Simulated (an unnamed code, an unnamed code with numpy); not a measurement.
# Electron–phonon renormalisation of the gap of MgO (Periclase), part 4 of 5

How does the gap of MgO (Periclase) change when the atoms vibrate? The cell was relaxed beforehand at this level; its volume lies 0.2 % under that of the starting entry.

unnamed code; DFT PBEsol, scalar-relativistic, plane waves, PAW.

So far. Step 8 (Thermal line, sign -1): The run ends at a pressure of 1.57 GPa.

The database entry behind the starting cell differs from later determinations by our own check (about 0.1 % long), so it need not match the best structure at ambient conditions.

**11. Reference at rest, 128 atoms**

System of this step: MgO (Periclase). The cell holds 128 atoms: 64 Mg and 64 O. Cell: a = 11.920 Å, b = 11.920 Å, c = 11.920 Å, α = 60.0°, β = 60.0°, γ = 60.0°. It derives from MgO, repeated 4×4×4.

Contents of input.yaml:

```yaml
crystal:
  lattice:
    - [0.0, 8.4283962784, 8.4283962784]
    - [8.4283962784, 0.0, 8.4283962784]
    - [8.4283962784, 8.4283962784, 0.0]
  atoms:
    - { symbol: Mg, position: [0.0, 0.0, 0.0] }
    - { symbol: Mg, position: [0.25, 0.0, 0.0] }
    - { symbol: Mg, position: [0.5, 0.0, 0.0] }
    - { symbol: Mg, position: [0.75, 0.0, 0.0] }
    - { symbol: Mg, position: [0.0, 0.25, 0.0] }
    - { symbol: Mg, position: [0.25, 0.25, 0.0] }
    - { symbol: Mg, position: [0.5, 0.25, 0.0] }
    - { symbol: Mg, position: [0.75, 0.25, 0.0] }
    - { symbol: Mg, position: [0.0, 0.5, 0.0] }
    - { symbol: Mg, position: [0.25, 0.5, 0.0] }
    - { symbol: Mg, position: [0.5, 0.5, 0.0] }
    - { symbol: Mg, position: [0.75, 0.5, 0.0] }
    - { symbol: Mg, position: [0.0, 0.75, 0.0] }
    - { symbol: Mg, position: [0.25, 0.75, 0.0] }
    - { symbol: Mg, position: [0.5, 0.75, 0.0] }
    - { symbol: Mg, position: [0.75, 0.75, 0.0] }
    - { symbol: Mg, position: [0.0, 0.0, 0.25] }
    - { symbol: Mg, position: [0.25, 0.0, 0.25] }
    - { symbol: Mg, position: [0.5, 0.0, 0.25] }
    - { symbol: Mg, position: [0.75, 0.0, 0.25] }
    - { symbol: Mg, position: [0.0, 0.25, 0.25] }
    - { symbol: Mg, position: [0.25, 0.25, 0.25] }
    - { symbol: Mg, position: [0.5, 0.25, 0.25] }
    - { symbol: Mg, position: [0.75, 0.25, 0.25] }
    - { symbol: Mg, position: [0.0, 0.5, 0.25] }
    - { symbol: Mg, position: [0.25, 0.5, 0.25] }
    - { symbol: Mg, position: [0.5, 0.5, 0.25] }
    - { symbol: Mg, position: [0.75, 0.5, 0.25] }
    - { symbol: Mg, position: [0.0, 0.75, 0.25] }
    - { symbol: Mg, position: [0.25, 0.75, 0.25] }
[... 92 atom lines left out ...]
    - { symbol: O, position: [0.625, 0.625, 0.875] }
    - { symbol: O, position: [0.875, 0.625, 0.875] }
    - { symbol: O, position: [0.125, 0.875, 0.875] }
    - { symbol: O, position: [0.375, 0.875, 0.875] }
    - { symbol: O, position: [0.625, 0.875, 0.875] }
    - { symbol: O, position: [0.875, 0.875, 0.875] }
kpoints:
  mp_grid: { grid: [2, 2, 2] }
hamiltonian:
  xc: pbesol
scf:
  occupations: { method: gaussian, width: 0.01 }
  n_extra_bands: 32
output:
  stress: true
  eigenvalues: true
  eigenstates: { kpoints: [[0.0, 0.0, 0.0], [0.0, 0.0, 0.0]] }
```

Launch:

```bash
$ dft run input.yaml --threads 16 --pin off --max-ram 61440MiB --backend cuda --events-out ev --progress --plain --runs-dir out
```

Numbers of over 12 decimals in the logs are rounded to 6 here.

Log:

```text
[...]
Crystal: 128 atoms, lattice volume = 1197.471 Å³
Basis set: ecut = 420 eV, 23409 PW (Γ)
Bands: 544, of which v1, the nominal top of the filled ones, is band 512 counted from 1 (511 counted from 0)
Symmetry: 3072 space group operations
[...]
k-points: 3 of 8
[...]
SCF iter   1: F=—  HF=-158456.370448 eV  |F-HF|=—  |Δ(HF+E_count)|=         —  Δρ=1.46e-2  dr2=2.03e0  ethr=1.77e-3  ⟨swp⟩=6.0  Hψ=6617  notcnv=0  defer=42
[...]
SCF iter   7: F=-158455.763457 eV  HF=-158455.763457 eV  |F-HF|=2.59e-9  |Δ(HF+E_count)|=   4.11e-7  Δρ=1.37e-6  dr2=8.77e-9  ethr=9.77e-12  ⟨swp⟩=9.3  Hψ=5852  notcnv=0
SCF 1 converged in 7 iterations: F = -158455.763457 eV  dr2 = 8.77e-9
[...]
SCF converged after 7 iterations
Free energy (F): -158455.763457 eV
[...]
Internal energy: -158455.763457 eV  (E = F + TS)
E sigma→0 (E₀):  -158455.763457 eV
Fermi energy:    10.304427 eV
[...]
```

Elapsed: 2.7 s, on 1 × NVIDIA GB200 with 16 threads of Arm Neoverse V2, shared host; peak memory 1.6 GiB; 5.2 s of CPU time.

Numbers from this step:

```yaml
free_energy: -158455.7635 eV
pressure: -0.01244 GPa
```

The run ends at a pressure of -0.01 GPa.

**12. The gap's renormalisation, supercell 4×4×4**

This step: DFT PBEsol, scalar-relativistic, plane waves, PAW (unnamed code with numpy post-processing).

Numbers from this step:

```
atoms                      : 128
zero point renormalisation : -200.1 meV
Fröhlich term left out     : -341.9 meV at 0 K: isotropic Froehlich term of the waves longer than the supercell, not in the shifts above
```

Fixed cell; edges from the mean electrostatic potential; means over the degenerate sets; no Froehlich term for waves longer than the supercell. Renormalisation, by row:

| T (K) | pairs of lines | gap shift (meV) | standard error (meV) | valence edge (meV) | conduction edge (meV) | potential energy (meV/atom) | harmonic value (meV/atom) | pressure change (GPa) |
| --- | --- | --- | --- | --- | --- | --- | --- | --- |
| 0 | 2 | -200.1 | 2.8 | 123.8 | -76.3 | 36.55 | 35.98 | 1.51 |
| 300 | 2 | -242.7 | 2.5 | 145.2 | -97.5 | 50.8 | 49.69 | 2.11 |
| 600 | 2 | -373.4 | 3.9 | 218.3 | -155.1 | 86.05 | 82.87 | 3.58 |

**13. Another volume, V/V0 0.985**

A slightly different volume, for the modes' and the gap's change with it.

This step: DFT PBEsol, scalar-relativistic, plane waves, PAW (unnamed code).

System of this step: MgO (Periclase). The structure is cubic, space group Fm-3m (No. 225). Conventional cell: a = 4.193 Å, b = 4.193 Å, c = 4.193 Å, α = 90.00°, β = 90.00°, γ = 90.00°. Nearest to Mg lie 6 O at 2.10 Å. Nearest to O lie 6 Mg at 2.10 Å. Farther neighbours and most contacts between anions are not listed.

Contents of input.yaml:

```yaml
crystal:
  lattice:
    - [0.0, 2.0965104534, 2.0965104534]
    - [2.0965104534, 0.0, 2.0965104534]
    - [2.0965104534, 2.0965104534, 0.0]
  atoms:
    - { symbol: Mg, position: [0.0, 0.0, 0.0] }
    - { symbol: O, position: [0.5, 0.5, 0.5] }
kpoints:
  mp_grid: { grid: [12, 12, 12] }
hamiltonian:
  xc: pbesol
scf:
  occupations: { method: fixed }
output:
  forces: true
  stress: true
  eigenvalues: true
```

Log:

```text
[...]
GPU FFT provider: cuFFT
GPU libraries: cuBLAS 13.8.1, cuFFT 12.4.0, cuSOLVER 12.3.2
[...]
Crystal: 2 atoms, lattice volume = 18.430 Å³
Basis set: ecut = 420 eV, 339 PW (Γ), exchange–correlation on 40×40×40 points (8 copies of the dense FFT grid, shifted against one another)
Bands: 12, of which v1, the nominal top of the filled ones, is band 8 counted from 1 (7 counted from 0)
Symmetry: 48 space group operations
[...]
k-points: 72 of 1728
[...]
GPU buffer pool allocated for 8000 grid points (all kernels)
[...]
SCF iter   1: F=—  HF=-2475.879006 eV  |F-HF|=—  |Δ(HF+E_count)|=         —  Δρ=1.49e-2  dr2=3.22e-2  ethr=1.77e-3  ⟨swp⟩=4.4  Hψ=4626  notcnv=0  defer=80
[...]
SCF iter   6: F=-2475.869269 eV  HF=-2475.869269 eV  |F-HF|=3.53e-10  |Δ(HF+E_count)|=   3.93e-8  Δρ=2.61e-6  dr2=3.44e-10  ethr=2.48e-10  ⟨swp⟩=5.0  Hψ=4427  notcnv=0
SCF 1 converged in 6 iterations: F = -2475.869269 eV  dr2 = 3.44e-10
[...]
SCF converged after 6 iterations
Free energy (F): -2475.869269 eV
[...]
Internal energy: -2475.869269 eV  (E = F + TS)
E sigma→0 (E₀):  -2475.869269 eV
Fermi energy:    8.183346 eV
[...]
--- Stress (GPa, compression-positive) ---
        2.447581       0.000000      -0.000000
        0.000000       2.447581       0.000000
        0.000000       0.000000       2.447581
  P = ⅓ Tr σ = 2.4476 GPa (24.476 kbar)
--- Band table (eV; the first three rows and the last of 72) ---
  k-point 0: bands = [... 4 lower, -9.0815, 8.1833, 8.1833, 8.1833, 12.9492, 23.9341, 23.9341, 23.9341]
  k-point 1: bands = [... 4 lower, -9.0018, 7.7034, 8.1344, 8.1344, 13.4080, 22.9470, 24.1071, 24.1071]
  k-point 2: bands = [... 4 lower, -8.7765, 6.6427, 8.0035, 8.0035, 14.3750, 21.5656, 24.5183, 24.5183]
  k-point 71: bands = [... 4 lower, -7.3994, 5.1595, 5.1595, 6.3683, 19.7830, 19.7830, 20.4222, 23.7638]
```

Wall time 1.5 s (1 × NVIDIA GB200 with 16 threads); peak memory 1 GiB; 1.8 s of CPU time.

This step gave:

```
free energy                         : -2475.8693 eV
pressure                            : 2.448 GPa
energy per atom                     : -1237.9346 eV
volume per atom                     : 9.215 Å³
gap on the ground-state mesh        : 4.766 eV
direct gap on the ground-state mesh : 4.766 eV
```

At this level the gap is 4.77 eV on the k-mesh of the self-consistent run, which can miss the band edges.

**14. Band edges at this volume, V/V0 0.985**

input.yaml, the sections that differ from step 13:

```yaml
scf:
  occupations: { method: gaussian, width: 0.01 }
  n_extra_bands: 8
output:
  eigenvalues: true
  eigenstates: { kpoints: [[0.0, 0.0, 0.0], [0.0, 0.0, 0.0]] }
checkpoint:
  read: start.run
  write: ck
  compress: false
  write_wavefunctions: false
  write_every: 100000
# crystal, kpoints, hamiltonian: as in step 13
```

Log:

```text
[...]
GPU FFT provider: cuFFT
GPU libraries: cuBLAS 13.8.1, cuFFT 12.4.0, cuSOLVER 12.3.2
[...]
Crystal: 2 atoms, lattice volume = 18.430 Å³
Basis set: ecut = 420 eV, 339 PW (Γ)
Bands: 16, of which v1, the nominal top of the filled ones, is band 8 counted from 1 (7 counted from 0)
Symmetry: 48 space group operations
[...]
k-points: 72 of 1728
[...]
GPU buffer pool allocated for 8000 grid points (all kernels)
[...]
SCF iter   6: F=-2475.869292 eV  HF=-2475.869292 eV  |F-HF|=0.00e0  |Δ(HF+E_count)|=    0.00e0  Δρ=1.48e-9  dr2=2.69e-16  ethr=1.00e-12  ⟨swp⟩=1.0  Hψ=2592  notcnv=0
SCF 1 converged in 6 iterations: F = -2475.869292 eV  dr2 = 2.69e-16
[...]
SCF converged after 6 iterations
Free energy (F): -2475.869292 eV
[...]
Internal energy: -2475.869292 eV  (E = F + TS)
E sigma→0 (E₀):  -2475.869292 eV
Fermi energy:    10.566301 eV
[...]
--- Band table (eV; the first three rows and the last of 72) ---
  k-point 0: bands = [... 4 lower, -9.0815, 8.1833, 8.1833, 8.1833, 12.9493, 23.9342, 23.9342, 23.9342, ... 4 higher]
  k-point 1: bands = [... 4 lower, -9.0018, 7.7034, 8.1344, 8.1344, 13.4081, 22.9471, 24.1072, 24.1072, ... 4 higher]
  k-point 2: bands = [... 4 lower, -8.7765, 6.6427, 8.0034, 8.0034, 14.3750, 21.5656, 24.5184, 24.5184, ... 4 higher]
  k-point 71: bands = [... 4 lower, -7.3994, 5.1595, 5.1595, 6.3683, 19.7830, 19.7830, 20.4222, 23.7639, ... 4 higher]
```

Elapsed: 2.1 s, on 1 × NVIDIA GB200 with 16 threads; peak memory 0.98 GiB; 2.3 s of CPU time.

From the run's Fermi level; bands 1 to 8 are filled. Levels at the listed points:

| k1 | k2 | k3 | band 6 (eV) | band 7 (eV) | band 8 (eV) | band 9 (eV) | band 10 (eV) | band 11 (eV) |
| --- | --- | --- | --- | --- | --- | --- | --- | --- |
| 0 | 0 | 0 | -2.383 | -2.383 | -2.383 | 2.383 | 13.37 | 13.37 |
| 0 | 0 | 0 | -2.383 | -2.383 | -2.383 | 2.383 | 13.37 | 13.37 |

**15. Phonons, q mesh 4×4×4, V/V0 0.985**

input.yaml, the sections that differ from step 14:

```yaml
scf:
  occupations: { method: fixed }
output:
  eigenvalues: true
phonons:
  method: dfpt
  qmesh: [4, 4, 4]
  temperatures: { t_max: 1000, t_step: 50 }
  qpath:
    path:
      - [[0.0, 0.0, 0.0], [0.5, 0.0, 0.5], [0.5, 0.25, 0.75], [0.375, 0.375, 0.75], [0.0, 0.0, 0.0], [0.5, 0.5, 0.5], [0.625, 0.25, 0.625], [0.5, 0.25, 0.75], [0.5, 0.5, 0.5], [0.375, 0.375, 0.75]]
      - [[0.625, 0.25, 0.625], [0.5, 0.0, 0.5]]
    npoints: 10
# crystal, kpoints, hamiltonian: as in step 14
# checkpoint: removed
```

Log:

```text
[...]
Crystal: 2 atoms, lattice volume = 18.430 Å³
Basis set: ecut = 420 eV, 339 PW (Γ), exchange–correlation on 40×40×40 points (8 copies of the dense FFT grid, shifted against one another)
Bands: 12, of which v1, the nominal top of the filled ones, is band 8 counted from 1 (7 counted from 0)
Symmetry: 48 space group operations
k-points: 72 of 1728
[...]
optical modes at Γ + LO–TO along q̂ = [0.0000, 1.0000, 0.0000]:
      ω (cm⁻¹)  modes    IR ((D/Å)²/amu)
        401.61      2            18.6330
        703.79      1             9.3165
  optical modes at Γ + LO–TO along q̂ = [0.0000, 0.0000, 1.0000]:
      ω (cm⁻¹)  modes    IR ((D/Å)²/amu)
        401.61      2            18.6330
        703.79      1             9.3165
--- Phonons (arbitrary-q DFPT): 8 irreducible q on the 4×4×4 mesh ---
[...]
interpolated dispersion: 103 rows × 6 modes
[...]
[key lines of the parts left out:]
SCF converged after 8 iterations
Free energy (F): -2475.869269 eV
Fermi energy:    8.183349 eV
```

The job ended after 4.1 s (1 × NVIDIA GB200 with 16 threads; peak memory 1.2 GiB).

**16. Another volume, V/V0 1.015**

A slightly different volume, for the modes' and the gap's change with it.

The cell differs from the one that the last finished run ended in (a 2.965 → 2.995 Å, b 2.965 → 2.995 Å, c 2.965 → 2.995 Å).

input.yaml, the sections that differ from step 15:

```yaml
crystal:
  lattice:
    - [0.0, 2.1175823222, 2.1175823222]
    - [2.1175823222, 0.0, 2.1175823222]
    - [2.1175823222, 2.1175823222, 0.0]
  atoms:
    - { symbol: Mg, position: [0.0, 0.0, 0.0] }
    - { symbol: O, position: [0.5, 0.5, 0.5] }
output:
  forces: true
  stress: true
  eigenvalues: true
# kpoints, hamiltonian, scf: as in step 15
# phonons: removed
```

Log:

```text
[...]
GPU FFT provider: cuFFT
GPU libraries: cuBLAS 13.8.1, cuFFT 12.4.0, cuSOLVER 12.3.2
[...]
Crystal: 2 atoms, lattice volume = 18.991 Å³
Basis set: ecut = 420 eV, 339 PW (Γ), exchange–correlation on 48×48×48 points (8 copies of the dense FFT grid, shifted against one another)
[...]
--- Band table (eV; the first three rows and the last of 72) ---
  k-point 0: bands = [... 4 lower, -9.2994, 7.8119, 7.8119, 7.8119, 12.2895, 23.3946, 23.3946, 23.3946]
  k-point 1: bands = [... 4 lower, -9.2239, 7.3338, 7.7650, 7.7650, 12.7516, 22.4149, 23.5597, 23.5597]
  k-point 2: bands = [... 4 lower, -9.0107, 6.2937, 7.6406, 7.6406, 13.7204, 21.0341, 23.9459, 23.9459]
  k-point 71: bands = [... 4 lower, -7.7110, 4.8810, 4.8810, 6.0512, 19.2094, 19.2094, 19.6922, 22.9994]
[key lines of the parts left out:]
SCF converged after 6 iterations
Free energy (F): -2475.869352 eV
Fermi energy:    7.811898 eV
P = ⅓ Tr σ = -2.2791 GPa (-22.791 kbar)
```

The job ended after 1.2 s (1 × NVIDIA GB200 with 16 threads; peak memory 1 GiB; 1.7 s of CPU time).

This step gave:

| Quantity | Value |
| --- | --- |
| free energy | -2475.8694 eV |
| pressure | -2.279 GPa |
| energy per atom | -1237.9347 eV |
| volume per atom | 9.496 Å³ |
| gap on the ground-state mesh | 4.478 eV |
| direct gap on the ground-state mesh | 4.478 eV |

For the gap on the ground-state mesh, step 13 gave 4.77 eV; this run, with V/V0 1.015, gives 4.48 eV.

**17. Band edges at this volume, V/V0 1.015**

input.yaml, the sections that differ from step 16:

```yaml
scf:
  occupations: { method: gaussian, width: 0.01 }
  n_extra_bands: 8
output:
  eigenvalues: true
  eigenstates: { kpoints: [[0.0, 0.0, 0.0], [0.0, 0.0, 0.0]] }
checkpoint:
  read: start.run
  write: ck
  compress: false
  write_wavefunctions: false
  write_every: 100000
# crystal, kpoints, hamiltonian: as in step 16
```

Log:

```text
[...]
GPU FFT provider: cuFFT
GPU libraries: cuBLAS 13.8.1, cuFFT 12.4.0, cuSOLVER 12.3.2
[...]
Crystal: 2 atoms, lattice volume = 18.991 Å³
Basis set: ecut = 420 eV, 339 PW (Γ)
Bands: 16, of which v1, the nominal top of the filled ones, is band 8 counted from 1 (7 counted from 0)
Symmetry: 48 space group operations
[...]
k-points: 72 of 1728
[...]
--- Band table (eV; the first three rows and the last of 72) ---
  k-point 0: bands = [... 4 lower, -9.2993, 7.8119, 7.8119, 7.8119, 12.2896, 23.3946, 23.3946, 23.3946, ... 4 higher]
  k-point 1: bands = [... 4 lower, -9.2239, 7.3338, 7.7650, 7.7650, 12.7516, 22.4149, 23.5598, 23.5598, ... 4 higher]
  k-point 2: bands = [... 4 lower, -9.0107, 6.2938, 7.6406, 7.6406, 13.7204, 21.0341, 23.9459, 23.9459, ... 4 higher]
  k-point 71: bands = [... 4 lower, -7.7110, 4.8810, 4.8810, 6.0512, 19.2094, 19.2094, 19.6922, 22.9994, ... 4 higher]
[key lines of the parts left out:]
SCF converged after 6 iterations
Free energy (F): -2475.869363 eV
Fermi energy:    10.050748 eV
```

Run time: 1.3 s. Hardware: 1 × NVIDIA GB200 with 16 threads; peak memory 0.98 GiB.

From the run's Fermi level; bands 1 to 8 are filled. Levels at the listed points:

| k1 | k2 | k3 | band 6 (eV) | band 7 (eV) | band 8 (eV) | band 9 (eV) | band 10 (eV) | band 11 (eV) |
| --- | --- | --- | --- | --- | --- | --- | --- | --- |
| 0 | 0 | 0 | -2.239 | -2.239 | -2.239 | 2.239 | 13.34 | 13.34 |
| 0 | 0 | 0 | -2.239 | -2.239 | -2.239 | 2.239 | 13.34 | 13.34 |

(Part 4 of 5 ends here.)

[Launcher and loader lines and one remark on files are left out of these logs.]

[Logs are printed without paths, hosts, clocks, repeated set-up lines and the standing remarks that a program may print on its own settings, such as how far it seeks lower states.]

[Hosts, paths, dates, database ids (printed as entryN), source tags and the programs' standing remarks are cut or masked in the printed files.]
